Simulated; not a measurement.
Entries from a set of simulations; values are calculated unless marked as measured.

```xyz
6
Lattice="2.192 -8.118 0.000 2.192 8.118 0.000 0.000 0.000 4.286" Properties=species:S:1:pos:R:3 pbc="T T T" subject="Tc of YbSb2 (Cmcm) from its phonons" method="DFT PBEsol, scalar-relativistic, plane waves, PAW; PAW set soft_1" program="unnamed code" settings_of_one_run="cutoff 420 eV, 6×6×6 k-mesh, Methfessel-Paxton occupations, smearing width 0.2 eV, 8×8×8 scattering mesh, 2×2×2 q-mesh, PAW set soft 1" cost="6 runs, 75 min in all on 8 threads of Arm Neoverse V1, shared host (the runs of this entry)" notes="The program’s warnings: eigensolver not converged and phonon interpolation lacks quadrupole term. The resistivity is not converged: the component that moves most changes by 83 % between the two finest meshes at 300 K. By the run’s own test λ is not converged in the fine mesh: it moves by 2 % between the two finest. The run’s transport test calls it not converged in the mesh; ρ(300 K) moves by 83 % in the component that moves most. These meshes are coarse. μ* is a typed number, phonons are harmonic, and spin fluctuations are left out; with λ this near or under μ*(1 + 0.62 λ), the formulas give Tc only to its order of magnitude, or none." meshes="q 2×2×2, k 6×6×6, scattering 8×8×8" coupling_constant_lambda="0.176" log_mean_phonon_energy_omega_log="10.4 meV"
Yb    2.192   -6.463    3.215
Yb    2.192    6.463    1.072
Sb    2.192   -1.058    3.215
Sb    2.192    1.058    1.072
Sb    2.192    4.020    3.215
Sb    2.192   -4.020    1.072
```

[Logs are printed without paths, hosts, clocks, repeated set-up lines and the standing remarks that a program may print on its own settings, such as how far it seeks lower states.]

[Hosts, paths, dates, database ids (printed as entryN), source tags and the programs' standing remarks are cut or masked in the printed files.]
